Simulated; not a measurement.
**MoSeS (model structure): what the settings do to the optical spectrum**

Settings are changed, step by step, from a base run on MoSeS (model structure). The structure is a model built here, which may or may not match a known phase.

Main program and level: unnamed code; DFT, PBE, plane-wave PAW, default files, scalar-relativistic, independent-particle optical response without local fields.

In doubt: masses and optical values from hybrid runs of this build are listed as unsure, which bears on optical spectra.

### 1. Starting point

The cell holds 3 atoms: 1 Mo, 1 Se and 1 S. Its edges and angles: a = 3.188 Å, b = 3.188 Å, c = 30.127 Å, α = 90.0°, β = 90.0°, γ = 120.0°. All W replaced by Mo in a single layer of WSeS. Vacuum lies along c. The height across the vacuum is the one that the program set for its solve, not the one typed.

### 2. Relaxation

Spectra hang on bond lengths, so the cell is first brought to its minimum.

This step: DFT, PBE, plane-wave PAW, default files, scalar-relativistic, relaxation.

File input.yaml:

```yaml
crystal:
  lattice:
    - [3.18768302, 0.0, 0.0]
    - [-1.59384151, 2.76061448, 0.0]
    - [0.0, 0.0, 19.22355968]
  atoms:
    - { symbol: Mo, position: [0.0, 0.0, 0.49562623] }
    - { symbol: Se, position: [0.33333333, 0.66666667, 0.58228409] }
    - { symbol: S, position: [0.33333333, 0.66666667, 0.41771591] }
  periodic: [true, true, false]
kpoints:
  mp_grid: { grid: [10, 10, 1] }
scf:
  occupations: { method: fermi_dirac, width: 0.05 }
hamiltonian:
  xc: pbe
  pseudopotentials: { kind: paw }
output:
  forces: true
  stress: true
relax:
  f_tol: 0.02
  max_steps: 50
  cell: {}
```

Command:

```
> dft run input.yaml --threads 4 --pin off --max-ram 8192MiB --backend cpu --events-out ev --progress --plain --runs-dir out
```

Numbers of over 12 decimals in the logs are rounded to 6 here.

Log:

```text
[...]
F+E_penalty+E_count = -11329.49436177 eV   max|allowed force component| = 5.560e-3 eV/Å   (the final SCF, on the basis selected at the relaxed cell)
  cell:  # Å, volume = 275.6807 Å³
    - [3.250564, 0, 0]
    - [-1.625282, 2.815071, 0]
    - [0, 0, 30.127172]
  atoms:
    - { symbol: Mo, position: [0, 4.934324549294138e-17, 0.316162] }
    - { symbol: Se, position: [0.333333, 0.666667, 0.372723] }
    - { symbol: S, position: [0.333333, 0.666667, 0.265445] }
[key lines of the parts left out:]
SCF converged after 10 iterations
Free energy (F): -11329.494362 eV
Fermi energy:    -4.825953 eV
P = ½ c Tr σ = 0.0396 N/m
```

The job ended after 6.1 s (4 threads of Intel Xeon 6975P-C (Granite Rapids), shared host; peak memory 0.75 GiB; 22 s of CPU time).

With the open boundary the program solves in a cell lengthened to 30.1 Å along the normal; volumes below are of that cell.

Relaxation path:

| step | energy less that of the first step (eV) | largest force component (eV/Å) | volume (Å³) |
| --- | --- | --- | --- |
| 1 | 0.0000 | 1.0977 | 265.12 |
| 2 | -0.0789 | 0.5905 | 275.26 |
| 3 | -0.0908 | 0.0906 | 277.65 |
| 4 | -0.0920 | 0.0057 | 275.68 |
| 5* | -0.0923 | 0.0056 | 275.68 |

Relaxation steps marked * repeat the geometry before them on a plane-wave basis chosen anew for their cell, so energy and pressure can jump there.

Forces are held to the 6 operations that the run works with; a distortion that breaks them can't arise in this run.

| cell as run | before | after | change |
| --- | --- | --- | --- |
| a (Å) | 3.188 | 3.251 | +2.0 % |
| b (Å) | 3.188 | 3.251 | +2.0 % |

The atoms that moved most (Å, along periodic axes as changes of fractional coordinates times the final cell, across vacuum about the mean position):

| atom | dx | dy | dz | length |
| --- | --- | --- | --- | --- |
| Se2 | 0.000 | 0.000 | 0.036 | 0.036 |
| S3 | 0.000 | 0.000 | -0.033 | 0.033 |

Final coordinates:

```
Mo Se S
1.0
     3.25056    0.00000    0.00000
    -1.62528    2.81507    0.00000
     0.00000    0.00000   30.12717
Mo Se S
1 1 1
Direct
  0.00000 0.00000 0.31616
  0.33333 0.66667 0.37272
  0.33333 0.66667 0.26545
```

The relaxation ends with a largest force component of 0.0056 eV/Å.

### 3. Spectrum

The spectrum is a sum over vertical transitions between filled and empty bands at the fixed density, so many empty bands are needed.

This step: DFT, PBE, plane-wave PAW, default files, scalar-relativistic, independent-particle optical response without local fields.

File input.yaml:

```yaml
crystal:
  lattice:
    - [3.2505637902, 0.0, 0.0]
    - [-1.6252818951, 2.8150708189, 0.0]
    - [0.0, 0.0, 30.1271724593]
  atoms:
    - { symbol: Mo, position: [0.0, 0.0, 0.3161618416] }
    - { symbol: Se, position: [0.3333333333, 0.6666666667, 0.3727228367] }
    - { symbol: S, position: [0.3333333333, 0.6666666667, 0.2654451756] }
  periodic: [true, true, false]
kpoints:
  mp_grid: { grid: [9, 9, 1] }
scf:
  occupations: { method: fixed }
hamiltonian:
  xc: pbe
  pseudopotentials: { kind: paw }
output:
  optics:
    e_range: [0, 15]
    de: 0.05
    sigma: 0.05
    nscf_kmesh: { grid: [18, 18, 1] }
    bands: { spectra_wanted_up_to: 15 }
```

Log:

```text
[...]
Crystal: 3 atoms, lattice volume = 275.681 Å³
Basis set: ecut = 420 eV, 5489 PW (Γ)
Bands: 22, of which v1, the nominal top of the filled ones, is band 18 counted from 1 (17 counted from 0)
[...]
k-points: 12 of 81 (time reversal used)
[...]
SCF 1 converged in 12 iterations: F = -11329.494341 eV  dr2 = 5.53e-12
[...]
SCF converged after 12 iterations
Free energy (F): -11329.494341 eV
[...]
Fermi energy:    -5.644880 eV
[...]
(head of the table of spectra)
# eps_inf(xx yy zz) = 4.322033 4.322033 2.655113
# eps_inf_bands = all
# eps_inf_summed_bands(xx yy zz) = 4.308125 4.308125 2.642402
# eps_inf_completed(xx yy zz) = 4.322033 4.322033 2.655113
# k_sum = mesh_cells
# eps2_relative_error = 0.0016
# eps_inf_relative_error = 0.0038
# f_sum_n_eff(xx yy zz) = 20.966570 20.966570 21.169731 of n_electrons = 36.000000
# f_sum_n_eff_momentum_only(xx yy zz) = 20.691057 20.691057 20.820572
# n_bands = 67
# n_bands_set_by = photon_energy
# valid_up_to_ev = 21.500336
# evaluated_top_ev = 85.850000
# all_electron_strengths = true
# band_completion = completed
# lanczos_steps = 7
# wanted_up_to_ev = 15.000000
# change_inside_cells = 0.0003 (estimated)
```

Elapsed: 26 s, on 4 threads; peak memory 1.5 GiB; 1.7 min of CPU time.

Numbers from this step:

| Property | Result |
| --- | --- |
| static polarisability along x | 7.964 Å |
| onset (0.5 % absorbance, or the direct gap if higher) | 1.568 eV |
| strongest absorbance peak | 2.913 eV |
| peak absorbance | 30.24 % |
| least direct gap on the mesh | 1.568 eV |
| bands summed | 67 |
| spectra valid up to | 21.50 eV |
| program's estimate of the k-sum error in Im epsilon | 0.16 % |
| electrons in the f-sum | 20.97 |

The absorbance of the free sheet, E ∥ x or y has structure finer than the step of the table below, so its rows give means over 0.5 eV, whole bins alone (the curve runs from 0 to 15 eV). Peaks (eV: height): 2.50: 21.1, 2.90: 30.0, 3.50: 19.5, 4.00: 19.7, 4.85: 18.1, 6.10: 17.4, 10.00: 17.4.

Table of absorbance of the free sheet, E ∥ x or y by photon energy; means over each step:

| photon energy (eV) | absorbance of the free sheet, E ∥ x or y (%) |
| --- | --- |
| 1.0 | 0 |
| 1.5 | 1.73 |
| 2.0 | 5.33 |
| 2.5 | 16.3 |
| 3.0 | 19.1 |
| 3.5 | 16.7 |
| 4.0 | 17.0 |
| 4.5 | 13.7 |
| 5.0 | 15.1 |
| 5.5 | 13.7 |
| 6.0 | 14.9 |
| 6.5 | 10.2 |
| 7.0 | 7.26 |
| 7.5 | 6.14 |
| 8.0 | 4.78 |
| 8.5 | 7.67 |
| 9.0 | 8.56 |
| 9.5 | 10.6 |
| 10.0 | 15.6 |
| 10.5 | 15.4 |
| 11.0 | 14.2 |
| 11.5 | 12.4 |
| 12.0 | 10.5 |
| 12.5 | 10.7 |
| 13.0 | 10.4 |
| 13.5 | 8.29 |
| 14.0 | 8.57 |
| 14.5 | 7.46 |

### 4. Scissors of 1 eV

A scissors shift moves all empty bands up rigidly, as a cheap stand-in for the quasiparticle correction.

input.yaml, as its differences from that of step 3:

```diff
@@ -22,2 +22,3 @@
     sigma: 0.05
+    scissors: 1.0
     nscf_kmesh: { grid: [18, 18, 1] }
```

Log:

```text
[...]
Crystal: 3 atoms, lattice volume = 275.681 Å³
Basis set: ecut = 420 eV, 5489 PW (Γ)
Bands: 22, of which v1, the nominal top of the filled ones, is band 18 counted from 1 (17 counted from 0)
[...]
k-points: 12 of 81 (time reversal used)
[...]
SCF 1 converged in 12 iterations: F = -11329.494341 eV  dr2 = 5.53e-12
[...]
SCF converged after 12 iterations
Free energy (F): -11329.494341 eV
[...]
Fermi energy:    -5.644880 eV
[...]
(head of the table of spectra)
# eps_inf(xx yy zz) = 3.566494 3.566494 2.416728
# eps_inf_bands = all
# eps_inf_summed_bands(xx yy zz) = 3.551570 3.551570 2.403102
# eps_inf_completed(xx yy zz) = 3.566494 3.566494 2.416728
# k_sum = mesh_cells
# eps2_relative_error = 0.0016
# eps_inf_relative_error = 0.0039
# f_sum_n_eff(xx yy zz) = 20.741220 20.741220 20.965163 of n_electrons = 36.000000
# f_sum_n_eff_momentum_only(xx yy zz) = 20.514831 20.514831 20.662476
# n_bands = 62
# n_bands_set_by = photon_energy
# valid_up_to_ev = 20.390853
# evaluated_top_ev = 86.300000
# all_electron_strengths = true
# band_completion = completed
# lanczos_steps = 7
# wanted_up_to_ev = 15.000000
# change_inside_cells = 0.0002 (estimated)
```

Run time: 24 s. Hardware: 4 threads; peak memory 1.6 GiB.

Numbers from this step:

| Item | Value |
| --- | --- |
| static polarisability along x | 6.153 Å |
| onset (0.5 % absorbance, or the direct gap if higher) | 2.568 eV |
| strongest absorbance peak | 3.913 eV |
| peak absorbance | 35.90 % |
| least direct gap on the mesh | 2.568 eV |
| bands summed | 62 |
| spectra valid up to | 20.39 eV |
| electrons in the f-sum | 20.74 |

The absorbance of the free sheet has structure finer than the step of the table below, so its rows give means over 0.5 eV, whole bins alone (the curve runs from 0 to 15 eV). Peaks (eV: height): base run 2.50: 21.1, 2.90: 30.0, 3.50: 19.5, 4.00: 19.7, 4.85: 18.1, 6.10: 17.4, 10.00: 17.4; scissors of 1 eV 3.50: 26.9, 3.90: 35.6, 4.50: 23.5, 5.00: 23.3, 5.85: 21.0, 6.80: 19.5, 7.10: 19.6.

The runs together. Table of absorbance of the free sheet by photon energy; means over each step:

| photon energy (eV) | base run (%) | scissors of 1 eV (%) |
| --- | --- | --- |
| 1.0 | 0 | 0 |
| 1.5 | 1.73 | 0 |
| 2.0 | 5.33 | 0 |
| 2.5 | 16.3 | 2.69 |
| 3.0 | 19.1 | 7.73 |
| 3.5 | 16.7 | 21.1 |
| 4.0 | 17.0 | 23.6 |
| 4.5 | 13.7 | 20.3 |
| 5.0 | 15.1 | 20.3 |
| 5.5 | 13.7 | 16.1 |
| 6.0 | 14.9 | 17.5 |
| 6.5 | 10.2 | 15.7 |
| 7.0 | 7.26 | 16.9 |
| 7.5 | 6.14 | 11.6 |
| 8.0 | 4.78 | 8.19 |
| 8.5 | 7.67 | 6.89 |
| 9.0 | 8.56 | 5.34 |
| 9.5 | 10.6 | 8.49 |
| 10.0 | 15.6 | 9.42 |
| 10.5 | 15.4 | 11.5 |
| 11.0 | 14.2 | 16.9 |
| 11.5 | 12.4 | 16.6 |
| 12.0 | 10.5 | 15.3 |
| 12.5 | 10.7 | 13.3 |
| 13.0 | 10.4 | 11.2 |
| 13.5 | 8.29 | 11.4 |
| 14.0 | 8.57 | 11.1 |
| 14.5 | 7.46 | 8.83 |

The static polarisability goes from 7.96 to 6.15 Å, the least direct gap goes from 1.57 to 2.57 eV, the onset goes from 1.57 to 2.57 eV and the strongest peak goes from 2.91 to 3.91 eV, at about the same cost.

### 5. Hybrid HSE06

With a share of exact exchange the empty bands move up; the electron-hole attraction is still left out at this level.

This step: DFT, HSE06, plane-wave PAW, default files, scalar-relativistic, independent-particle optical response without local fields.

input.yaml, as its differences from that of step 4:

```diff
@@ -11,7 +11,8 @@
 kpoints:
-  mp_grid: { grid: [9, 9, 1] }
+  mp_grid: { grid: [5, 5, 1] }
 scf:
   occupations: { method: fixed }
+  n_extra_bands: 16
 hamiltonian:
-  xc: pbe
+  xc: hse06
   pseudopotentials: { kind: paw }
@@ -21,5 +22,4 @@
     de: 0.05
-    sigma: 0.05
-    scissors: 1.0
-    nscf_kmesh: { grid: [18, 18, 1] }
-    bands: { spectra_wanted_up_to: 15 }
+    sigma: 0.15
+    nscf_kmesh: { grid: [9, 9, 1] }
+    bands: scf
```

Log:

```text
[...]
Crystal: 3 atoms, lattice volume = 275.681 Å³
Basis set: ecut = 420 eV, 5489 PW (Γ)
Bands: 34, of which v1, the nominal top of the filled ones, is band 18 counted from 1 (17 counted from 0)
[...]
k-points: 5 of 25 (time reversal used)
[...]
SCF 4 converged in 5 iterations: F = -11333.443546 eV  dr2 = 8.41e-12
[...]
Free energy (F): -11333.443546 eV
[...]
Fermi energy:    -6.115555 eV
[...]
(head of the table of spectra)
# eps_inf(xx yy zz) = 3.502120 3.502120 2.299317
# eps_inf_bands = summed_by_request
# eps_inf_summed_bands(xx yy zz) = 3.502120 3.502120 2.299317
# k_sum = mesh_points (a hybrid's exchange is known at the k-points alone)
# f_sum_n_eff(xx yy zz) = 19.628002 19.628002 19.768035 of n_electrons = 36.000000
# f_sum_n_eff_momentum_only(xx yy zz) = 15.017257 15.017257 15.074665
# n_bands = 34
# valid_up_to_ev = 8.121881
# loss_band_truncation_warned_of = loss_summed_bands_xx loss_summed_bands_yy loss_summed_bands_zz
# evaluated_top_ev = 78.450000
# all_electron_strengths = true
```

Elapsed: 5.3 min, on 4 threads; peak memory 2.9 GiB; 19 min of CPU time.

Read-outs, printed or worked out from the files:

* static polarisability along x: 5.999 Å
* least direct gap on the mesh: 2.010 eV
* bands summed: 34
* spectra valid up to: 8.122 eV
* electrons in the f-sum: 19.63

The sum runs over mesh points 0.25 Å⁻¹ apart with no interpolation, so peaks are partly noise of the mesh and static values carry its error.

The runs together. The absorbance of the free sheet by photon energy; read off at these points:

| photon energy (eV) | base run (%) | hybrid HSE06 (%) |
| --- | --- | --- |
| 1.00 | 0 | 0 |
| 1.50 | 0.126 | 3.8e-5 |
| 2.00 | 5.06 | 5.03 |
| 2.50 | 21.1 | 3.32 |
| 2.90 | 30.0 | 6.22 |
| 3.00 | 22.1 | 12.2 |
| 3.50 | 19.5 | 18.1 |
| 3.70 | 16.0 | 25.1 |
| 4.00 | 19.7 | 12.8 |
| 4.50 | 12.5 | 14.0 |
| 4.85 | 18.1 | 22.3 |
| 5.00 | 15.5 | 24.1 |
| 5.50 | 16.5 | 9.64 |
| 6.00 | 13.9 | 22.9 |
| 6.50 | 9.98 | 9.88 |
| 7.00 | 9.28 | 15.1 |
| 7.50 | 6.09 | 11.4 |
| 8.00 | 5.28 | 6.85 |
| 8.50 | 7.67 | - |
| 9.00 | 8.52 | - |
| 9.50 | 10.6 | - |
| 10.00 | 17.4 | - |
| 10.50 | 15.0 | - |
| 11.00 | 14.8 | - |
| 11.50 | 11.7 | - |
| 12.00 | 10.5 | - |
| 12.50 | 11.0 | - |
| 13.00 | 10.8 | - |
| 13.50 | 8.02 | - |
| 14.00 | 7.79 | - |
| 14.50 | 7.99 | - |
| 15.00 | 8.34 | - |

The static polarisability goes from 7.96 to 6.00 Å and the least direct gap goes from 1.57 to 2.01 eV, at 12 times the base run's time. The lines are 0.15 eV wide here and 0.05 eV there, which moves peaks by itself. Part of this change is the error of a sum at mesh points without interpolation, not the method.

### 6. The ladder

Times are for 4 threads of Intel Xeon 6975P-C (Granite Rapids), shared host. Results by setting:

| no. | run | static polarisability along x (Å) | least direct gap on the mesh (eV) | time | memory (GiB) |
| --- | --- | --- | --- | --- | --- |
| 1 | spectrum | 7.964 | 1.568 | 26 s | 1.5 |
| 2 | scissors of 1 eV | 6.153 | 2.568 | 24 s | 1.6 |
| 3 | hybrid HSE06 (k not converged) | 5.999 | 2.010 | 5.3 min | 2.9 |

### 7. Results

```
static polarisability along x                         : 7.96 Å
onset (0.5 % absorbance, or the direct gap if higher) : 1.57 eV
strongest absorbance peak                             : 2.91 eV
peak absorbance                                       : 30.2 %
```

What this shows: The static polarisability moves most in “hybrid HSE06” (-25 %, partly through the sum over k) and “scissors of 1 eV” (-23 %). Lines 0.05 eV wide carry a tail of absorption under the direct gap, past the threshold already at 1.51 eV. Across the runs of step 6 the static polarisability along x runs from 6.00 Å (hybrid HSE06 (k not converged)) to 7.96 Å (spectrum), while the wall time spans a factor of 13. Excitons and phonon-assisted transitions are missing, and so are local fields; PBE gaps are as a rule too small, which pulls the onset down and the polarisability up. In the base run ε includes the program's bounded estimate of what the bands above those summed add. In the base run the cell is 30.1 Å high, and the in-plane polarisability is (ε − 1) times that height over 4π; a run in another cell uses its own height.

[Logs are printed without paths, hosts, clocks, repeated set-up lines and the standing remarks that a program may print on its own settings, such as how far it seeks lower states.]

[Hosts, paths, dates, database ids (printed as entryN), source tags and the programs' standing remarks are cut or masked in the printed files.]
